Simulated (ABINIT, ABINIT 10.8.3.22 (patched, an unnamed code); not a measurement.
**Ca2H6Os (Fm-3m): G0W0 on several meshes in ABINIT**

How does the mesh move the gap of Ca2H6Os (Fm-3m)?

Program: ABINIT 10.8.3.22 (patched build). Level of theory: PBEsol and many-body steps on it, plane waves. Results are calculated unless marked as measured.

## Step 1: The starting structure

It takes space group Fm-3m (No. 225, cubic). Conventional cell: a = 7.230 Å, b = 7.230 Å, c = 7.230 Å, α = 90.00°, β = 90.00°, γ = 90.00°. Ca has 12 H at 2.56 Å nearest. Nearest to H lie 1 Os at 1.71 Å and 4 H at 2.42 Å and 4 Ca at 2.56 Å. Os has 6 H at 1.71 Å nearest. Farther neighbours are not listed.

The cell and positions are those that the Materials Project relaxed with its own functionals (PBE, PBE+U or r2SCAN), kept fixed. Spin-orbit coupling is left out unless a step names it.

## Step 2: Empty states on the mesh, 2×2×2 mesh, 190 bands

This step: ABINIT 10.8.3.22 (patched build); DFT, PBEsol, plane waves, norm-conserving pseudopotentials.

The sums over transitions need many empty states on a uniform mesh; this step solves for them.

run.abi reads:

```
acell 3*1.0 Angstrom
rprim 
  -0.000000000000 3.614821300000 3.614821300000
  3.614821300000 -0.000000000000 3.614821300000
  3.614821300000 3.614821300000 -0.000000000000
ntypat 3
znucl 20 1 76
natom 9
typat 1 1 2 2 2 2 2 2 3
xred 
  0.250000000000 0.250000000000 0.250000000000
  0.750000000000 0.750000000000 0.750000000000
  0.762819760000 0.237180240000 0.237180240000
  0.237180240000 0.762819760000 0.762819760000
  0.237180240000 0.762819760000 0.237180240000
  0.762819760000 0.237180240000 0.762819760000
  0.237180240000 0.237180240000 0.762819760000
  0.762819760000 0.762819760000 0.237180240000
  0.000000000000 0.000000000000 0.000000000000
pp_dirpath "pseudos"
pseudos "Ca.upf, H.upf, Os.upf"
ecut 33
ngkpt 2 2 2
nshiftk 1
shiftk 0 0 0
kptopt 1
chksymbreak 0
iscf -2
irdden 1
istwfk *1
nband 190
nbdbuf 16
tolwfr 1e-09
nstep 60
prtvol 0
indata_prefix "in"
outdata_prefix "out"
tmpdata_prefix "tmp"
```

Run with:

```
> abinit run.abi > log
```

Numbers of over 12 decimals in the logs are rounded to 6 here.

Output:

```text
.Version 10.8.3.22 of ABINIT. v10.8.2 released Aug 2026.

 Symmetries : space group Fm -3 m (#225); Bravais cF (face-center cubic)
[... echo of the input left out ...]
== DATASET  1 ==================================================================
-   mpi_nproc: 1, omp_nthreads: -1 (-1 if OMP is not activated)

--- !DatasetInfo
iteration_state: {dtset: 1, }
dimensions: {natom: 9, nkpt: 3, mband: 190, nsppol: 1, nspinor: 1, nspden: 1, mpw: 5817, }
cutoff_energies: {ecut:  33.0, pawecutdg:  -1.0, }
[...]
2.69139    2.69139    2.69139    2.72850    2.72850    2.72850    2.73674    2.73674
   2.73674    2.89049    2.89049    2.89050    2.90652    2.90653    2.90653    2.94158
   2.94176    2.94229    2.96615    2.96661    2.97020    2.97800
 prteigrs : prtvol=0 or 1, do not print more k-points.

== END DATASET(S) ==============================================================
================================================================================

 -outvars: echo values of variables after computation  --------
            nband         190
             nkpt           3
          spgroup         225
 [... the other variables as echoed above ...]

 Calculation completed.
```

The job ended after 2 min (1 MPI rank of Arm Neoverse V2, shared host; peak memory 0.13 GiB).

This step gave:

* gap: 2.604 eV
* k of the valence top: 0.5, 0.5, 0
* k of the conduction bottom: 0.5, 0.5, 0
* least direct gap: 2.604 eV
* k points computed: 3
* lowest point of the top converged band, above the valence top: 69.6299 eV

On this mesh the gap is 2.604 eV.

The density comes from a self-consistent run that is not shown.

## Step 3: Screening, 2×2×2 mesh, 83 bands, screening to 114.3 eV

The RPA dielectric matrix is built and inverted for each q.

This step: RPA screening on PBEsol, plane waves, norm-conserving pseudopotentials.

Changes to run.abi since step 2:

```diff
@@ -27,10 +27,11 @@
 chksymbreak 0
-iscf -2
-irdden 1
 istwfk *1
-nband 190
-nbdbuf 16
-tolwfr 1e-09
-nstep 60
-prtvol 0
+occopt 1
+irdwfk 1
+optdriver 3
+nband 83
+ecuteps 4.2
+inclvkb 2
+awtr 1
+symchi 1
 indata_prefix "in"
```

Run with:

```
> abinit run.abi > log
```

Output:

```text
.Version 10.8.3.22 of ABINIT. v10.8.2 released Aug 2026.

 Symmetries : space group Fm -3 m (#225); Bravais cF (face-center cubic)
[... echo of the input left out ...]
== DATASET  1 ==================================================================
-   mpi_nproc: 1, omp_nthreads: -1 (-1 if OMP is not activated)

--- !DatasetInfo
iteration_state: {dtset: 1, }
dimensions: {natom: 9, nkpt: 3, mband: 83, nsppol: 1, nspinor: 1, nspden: 1, mpw: 5817, }
cutoff_energies: {ecut:  33.0, pawecutdg:  -1.0, }
electrons: {nelect:   4.20000000E+01, charge:   0.00000000E+00, occopt:   1.00000000E+00, tsmear:   1.00000000E-02, }

 SCREENING: Calculation of the susceptibility and dielectric matrices

 Based on a program developped by R.W. Godby, V. Olevano, G. Onida, and L. Reining.
 Incorporated in ABINIT by V. Olevano, G.-M. Rignanese, and M. Torrent.
.Using double precision arithmetic ; gwpc =  8

[... cell and pseudopotentials left out ...]
--------------------------------------------------------------------------------

 ==== K-mesh for the wavefunctions ====
 Number of points in the irreducible wedge :     3
[... list of points left out ...]
 Together with 48 symmetry operations and time-reversal symmetry
 yields     8 points in the full Brillouin Zone.

 ==== Q-mesh for the screening function ====
 Number of points in the irreducible wedge :     3
[... list of points left out ...]
 Together with 48 symmetry operations and time-reversal symmetry
 yields     8 points in the full Brillouin Zone.

 setmesh: FFT mesh size selected  =    36x   36x   36
          total number of points  =        46656

 vcoul_init : cutoff-mode = AUXILIARY_FUNCTION
 q-points for optical limit:   1
     1)      0.000010    0.000020    0.000030

- screening: taking advantage of time-reversal symmetry
- Maximum band index for partially occupied states nbvw = 21
- Remaining bands to be divided among processors   nbcw = 62
- Number of bands treated by each node ~62

 Number of electrons calculated from density =   42.0000; Expected =   42.0000
 average of density, n =  0.065881
 r_s =    1.5360
 omega_plasma =   24.7592 [eV]

 calculating chi0 at frequencies [eV] :
  1    0.000000E+00    0.000000E+00
  2    0.000000E+00    2.475921E+01

--------------------------------------------------------------------------------
  q-point number  1        q = ( 0.000000, 0.000000, 0.000000) [r.l.u.]
--------------------------------------------------------------------------------
[... chi0 elements left out ...]
 For q-point:  0.000010 0.000020 0.000030
  dielectric constant =   4.7287
  dielectric constant without local fields =   5.7233

  Average fulfillment of the sum rule on Im[epsilon] for q-point    1 :     53.43  [%]
[... wings left out ...]
  q-point number  2        q = ( 0.500000, 0.000000, 0.000000) [r.l.u.]
--------------------------------------------------------------------------------
[... chi0 elements left out ...]
  Average fulfillment of the sum rule on Im[epsilon] for q-point    2 :     61.84  [%]

 [... 1 further q-points ...]
```

Elapsed: 27 s, on 1 MPI rank; peak memory 0.39 GiB.

This step gave:

- ε∞ with local fields, on this mesh, along the program's q direction: 4.729
- the same without local fields: 5.723
- plasma frequency: 24.76 eV
- plane waves in the screening matrix: 259

Local fields lower ε∞ by 17 %. On a Γ-centred mesh this coarse the value itself is usually too large, while a short band sum pulls it down.

## Step 4: 2×2×2

The self-energy is evaluated for the states that the input lists, and the levels follow from it, in one-shot runs by the linearised quasiparticle equation.

This step: G0W0 on PBEsol, plane waves, norm-conserving pseudopotentials.

Changes to run.abi since step 3:

```diff
@@ -30,8 +30,17 @@
 irdwfk 1
-optdriver 3
+optdriver 4
 nband 83
+gwcalctyp 0
+ecutsigx 33
+symsigma 1
+nkptgw 2
+kptgw 
+  0.5000000000 0.5000000000 0.0000000000
+  0.0000000000 0.0000000000 0.0000000000
+bdgw 
+  20 23
+  19 23
 ecuteps 4.2
-inclvkb 2
-awtr 1
-symchi 1
+irdscr 1
+ppmodel 1
 indata_prefix "in"
```

Run with:

```
> abinit run.abi > log
```

Output:

```text
.Version 10.8.3.22 of ABINIT. v10.8.2 released Aug 2026.

 Symmetries : space group Fm -3 m (#225); Bravais cF (face-center cubic)
[... echo of the input left out ...]
== DATASET  1 ==================================================================
-   mpi_nproc: 1, omp_nthreads: -1 (-1 if OMP is not activated)

--- !DatasetInfo
iteration_state: {dtset: 1, }
dimensions: {natom: 9, nkpt: 3, mband: 83, nsppol: 1, nspinor: 1, nspden: 1, mpw: 5817, }
cutoff_energies: {ecut:  33.0, pawecutdg:  -1.0, }
electrons: {nelect:   4.20000000E+01, charge:   0.00000000E+00, occopt:   1.00000000E+00, tsmear:   1.00000000E-02, }

 SIGMA: Calculation of the GW corrections

 Based on a program developped by R.W. Godby, V. Olevano, G. Onida, and L. Reining.
 Incorporated in ABINIT by V. Olevano, G.-M. Rignanese, and M. Torrent.
.Using double precision arithmetic ; gwpc =  8

[... cell and pseudopotentials left out ...]
--------------------------------------------------------------------------------

 ==== K-mesh for the wavefunctions ====
 Number of points in the irreducible wedge :     3
[... list of points left out ...]
 Together with 48 symmetry operations and time-reversal symmetry
 yields     8 points in the full Brillouin Zone.

 ==== Q-mesh for screening function ====
 Number of points in the irreducible wedge :     3
[... list of points left out ...]
 Together with 48 symmetry operations and time-reversal symmetry
 yields     8 points in the full Brillouin Zone.

 vcoul_init : cutoff-mode = AUXILIARY_FUNCTION
 q-points for optical limit:   1
     1)      0.000010    0.000020    0.000030
 setmesh: FFT mesh size selected  =    50x   50x   50
          total number of points  =       125000

 Number of electrons calculated from density =   42.0000; Expected =   42.0000
 average of density, n =  0.065881
 r_s =    1.5360
 omega_plasma =   24.7592 [eV]

 === KS Band Gaps ===
  >>>> For spin  1
   Minimum direct gap =   2.6043 [eV], located at k-point      :   0.5000  0.5000  0.0000
   Fundamental gap    =   2.6043 [eV], Top of valence bands at :   0.5000  0.5000  0.0000
                                       Bottom of conduction at :   0.5000  0.5000  0.0000
 SIGMA fundamental parameters:
 PLASMON POLE MODEL  1
 number of plane-waves for SigmaX                 5817
 number of plane-waves for SigmaC and W            259
 number of plane-waves for wavefunctions          5817
 number of bands                                    83
 number of independent spin polarizations            1
 number of spinorial components                      1
 number of k-points in IBZ                           3
 number of q-points in IBZ                           3
 number of symmetry operations                      48
 number of k-points in BZ                            8
 number of q-points in BZ                            8
 number of frequencies for dSigma/dE                 9
 frequency step for dSigma/dE [eV]                0.25
 number of omega for Sigma on real axis              0
 max omega for Sigma on real axis  [eV]           0.00
 zcut for avoiding poles [eV]                     0.10

 EPSILON^-1 parameters (SCR file):
 dimension of the eps^-1 matrix on file            259
 dimension of the eps^-1 matrix used               259
 number of plane-waves for wavefunctions          5817
 number of bands                                    83
 number of q-points in IBZ                           3
 number of frequencies                               2
 number of real frequencies                          1
 number of imag frequencies                          1

 matrix elements of self-energy operator (all in [eV])

 Perturbative Calculation

--- !SelfEnergy_ee
iteration_state: {dtset: 1, }
kpoint     : [   0.500,    0.500,    0.000, ]
spin       : 1
KS_gap     :    2.604
QP_gap     :    3.834
Delta_QP_KS:    1.230
data: !SigmaeeData |
     Band     E0 <VxcDFT>   SigX SigC(E0)      Z dSigC/dE  Sig(E)    E-E0       E
       20   4.616 -17.054 -19.640   3.181   0.799  -0.252 -16.579   0.475   5.091
       21   4.616 -17.054 -19.640   3.181   0.799  -0.252 -16.579   0.475   5.091
       22   7.221 -13.746  -8.661  -3.030   0.829  -0.206 -12.042   1.705   8.925
       23   8.171 -12.329  -6.155  -3.738   0.831  -0.203 -10.304   2.025  10.196

--- !SelfEnergy_ee
iteration_state: {dtset: 1, }
kpoint     : [   0.000,    0.000,    0.000, ]
spin       : 1
KS_gap     :    4.543
QP_gap     :    6.528
Delta_QP_KS:    1.985
data: !SigmaeeData |
     Band     E0 <VxcDFT>   SigX SigC(E0)      Z dSigC/dE  Sig(E)    E-E0       E
       19   4.447 -16.649 -19.388   3.180   0.798  -0.252 -16.297   0.352   4.799
       20   4.447 -16.649 -19.388   3.180   0.798  -0.252 -16.297   0.352   4.799
       21   4.447 -16.649 -19.388   3.180   0.798  -0.252 -16.297   0.352   4.799
       22   8.990 -14.735  -8.063  -3.825   0.821  -0.218 -12.398   2.338  11.327
       23   8.990 -14.735  -8.063  -3.825   0.821  -0.218 -12.398   2.338  11.327

== END DATASET(S) ==============================================================
================================================================================

 -outvars: echo values of variables after computation  --------
           etotal      0.0000000000E+00
            nband          83
             nkpt           3
          spgroup         225
 [... the other variables as echoed above ...]

 Calculation completed.
```

Run time: 11 s. Hardware: 1 MPI rank; peak memory 0.32 GiB.

This step gave:

```
G0W0 gap on the points computed              : 3.834 eV
starting gap on the mesh                     : 2.604 eV
k of the valence top                         : 0.5, 0.5, 0
k of the conduction bottom                   : 0.5, 0.5, 0
Z at the valence top                         : 0.799
Z at the conduction bottom                   : 0.829
least direct G0W0 gap on the computed points : 3.834 eV
```

The gap on the mesh goes from 2.60 eV to 3.83 eV, a correction of +1.23 eV.

## Step 5: Empty states on the mesh, 4×4×4 mesh, 91 bands

This step: DFT, PBEsol, plane waves, norm-conserving pseudopotentials.

Changes to run.abi since step 4:

```diff
@@ -22,3 +22,3 @@
 ecut 33
-ngkpt 2 2 2
+ngkpt 4 4 4
 nshiftk 1
@@ -27,20 +27,10 @@
 chksymbreak 0
+iscf -2
+irdden 1
 istwfk *1
-occopt 1
-irdwfk 1
-optdriver 4
-nband 83
-gwcalctyp 0
-ecutsigx 33
-symsigma 1
-nkptgw 2
-kptgw 
-  0.5000000000 0.5000000000 0.0000000000
-  0.0000000000 0.0000000000 0.0000000000
-bdgw 
-  20 23
-  19 23
-ecuteps 4.2
-irdscr 1
-ppmodel 1
+nband 91
+nbdbuf 8
+tolwfr 1e-09
+nstep 60
+prtvol 0
 indata_prefix "in"
```

Run with:

```
> abinit run.abi > log
```

Output:

```text
.Version 10.8.3.22 of ABINIT. v10.8.2 released Aug 2026.

 Symmetries : space group Fm -3 m (#225); Bravais cF (face-center cubic)
[... echo of the input left out ...]
== DATASET  1 ==================================================================
-   mpi_nproc: 1, omp_nthreads: -1 (-1 if OMP is not activated)

--- !DatasetInfo
iteration_state: {dtset: 1, }
dimensions: {natom: 9, nkpt: 8, mband: 91, nsppol: 1, nspinor: 1, nspden: 1, mpw: 5817, }
cutoff_energies: {ecut:  33.0, pawecutdg:  -1.0, }
[...]
1.31660    1.34500    1.34500    1.34500    1.39434    1.39434    1.39434    1.40188
   1.40188    1.45546    1.45546    1.45546    1.53447    1.57389    1.57389    1.57389
   1.57958    1.65739    1.65937
 prteigrs : prtvol=0 or 1, do not print more k-points.

== END DATASET(S) ==============================================================
================================================================================

 -outvars: echo values of variables after computation  --------
            nband          91
             nkpt           8
          spgroup         225
 [... the other variables as echoed above ...]

 Calculation completed.
```

It took 1.7 min on 1 MPI rank; peak memory 0.13 GiB.

Numbers from this step:

* gap: 2.596 eV
* k of the valence top: -0.25, 0.5, 0.25
* k of the conduction bottom: 0.5, 0.5, 0
* least direct gap: 2.604 eV
* k points computed: 8
* lowest point of the top converged band, above the valence top: 34.98 eV

On this mesh the gap is 2.596 eV.

## Step 6: Screening, 4×4×4 mesh, 83 bands, screening to 114.3 eV

This step: RPA screening on PBEsol, plane waves, norm-conserving pseudopotentials.

Changes to run.abi since step 5:

```diff
@@ -27,10 +27,11 @@
 chksymbreak 0
-iscf -2
-irdden 1
 istwfk *1
-nband 91
-nbdbuf 8
-tolwfr 1e-09
-nstep 60
-prtvol 0
+occopt 1
+irdwfk 1
+optdriver 3
+nband 83
+ecuteps 4.2
+inclvkb 2
+awtr 1
+symchi 1
 indata_prefix "in"
```

Run with:

```
> abinit run.abi > log
```

Output:

```text
.Version 10.8.3.22 of ABINIT. v10.8.2 released Aug 2026.

 Symmetries : space group Fm -3 m (#225); Bravais cF (face-center cubic)
[... echo of the input left out ...]
== DATASET  1 ==================================================================
-   mpi_nproc: 1, omp_nthreads: -1 (-1 if OMP is not activated)

--- !DatasetInfo
iteration_state: {dtset: 1, }
dimensions: {natom: 9, nkpt: 8, mband: 83, nsppol: 1, nspinor: 1, nspden: 1, mpw: 5817, }
cutoff_energies: {ecut:  33.0, pawecutdg:  -1.0, }
electrons: {nelect:   4.20000000E+01, charge:   0.00000000E+00, occopt:   1.00000000E+00, tsmear:   1.00000000E-02, }

 SCREENING: Calculation of the susceptibility and dielectric matrices

 Based on a program developped by R.W. Godby, V. Olevano, G. Onida, and L. Reining.
 Incorporated in ABINIT by V. Olevano, G.-M. Rignanese, and M. Torrent.
.Using double precision arithmetic ; gwpc =  8

[... cell and pseudopotentials left out ...]
--------------------------------------------------------------------------------

 ==== K-mesh for the wavefunctions ====
 Number of points in the irreducible wedge :     8
[... list of points left out ...]
 Together with 48 symmetry operations and time-reversal symmetry
 yields    64 points in the full Brillouin Zone.

 ==== Q-mesh for the screening function ====
 Number of points in the irreducible wedge :     8
[... list of points left out ...]
 Together with 48 symmetry operations and time-reversal symmetry
 yields    64 points in the full Brillouin Zone.

 setmesh: FFT mesh size selected  =    36x   36x   36
          total number of points  =        46656

 vcoul_init : cutoff-mode = AUXILIARY_FUNCTION
 q-points for optical limit:   1
     1)      0.000010    0.000020    0.000030

- screening: taking advantage of time-reversal symmetry
- Maximum band index for partially occupied states nbvw = 21
- Remaining bands to be divided among processors   nbcw = 62
- Number of bands treated by each node ~62

 Number of electrons calculated from density =   42.0000; Expected =   42.0000
 average of density, n =  0.065881
 r_s =    1.5360
 omega_plasma =   24.7592 [eV]

 calculating chi0 at frequencies [eV] :
  1    0.000000E+00    0.000000E+00
  2    0.000000E+00    2.475921E+01

--------------------------------------------------------------------------------
  q-point number  1        q = ( 0.000000, 0.000000, 0.000000) [r.l.u.]
--------------------------------------------------------------------------------
[... chi0 elements left out ...]
 For q-point:  0.000010 0.000020 0.000030
  dielectric constant =   4.4182
  dielectric constant without local fields =   5.3615

  Average fulfillment of the sum rule on Im[epsilon] for q-point    1 :     53.72  [%]
[... wings left out ...]
  q-point number  2        q = ( 0.250000, 0.000000, 0.000000) [r.l.u.]
--------------------------------------------------------------------------------
[... chi0 elements left out ...]
  Average fulfillment of the sum rule on Im[epsilon] for q-point    2 :     68.42  [%]

 [... 6 further q-points ...]
```

Run time: 3.4 min. Hardware: 1 MPI rank; peak memory 0.71 GiB.

This step gave:

```
ε∞ with local fields, on this mesh, along the program's q direction : 4.418
the same without local fields                                       : 5.362
plasma frequency                                                    : 24.76 eV
plane waves in the screening matrix                                 : 259
```

(Part 1 of 2 ends here.)

[Paths, hosts, dates, memory and timing lines, banners, echoed tables and standing remarks are left out of the program output.]

[Logs are printed without paths, hosts, clocks, repeated set-up lines and the standing remarks that a program may print on its own settings, such as how far it seeks lower states.]

[Runs of the session that timed out or met a known fault of the program may be left out.]

[Hosts, paths, dates, database ids (printed as entryN), source tags and the programs' standing remarks are cut or masked in the printed files.]

[G0W0 gaps are taken among the corrected bands and points alone; a level outside them can change the order at an edge.]

[Where the unnamed code stands beside ABINIT at settings called matched, ABINIT's density can come from a denser mesh and the files from another edition; pairs whose starting gaps differed by over 0.03 eV were left out, so agreement reads better than it is.]
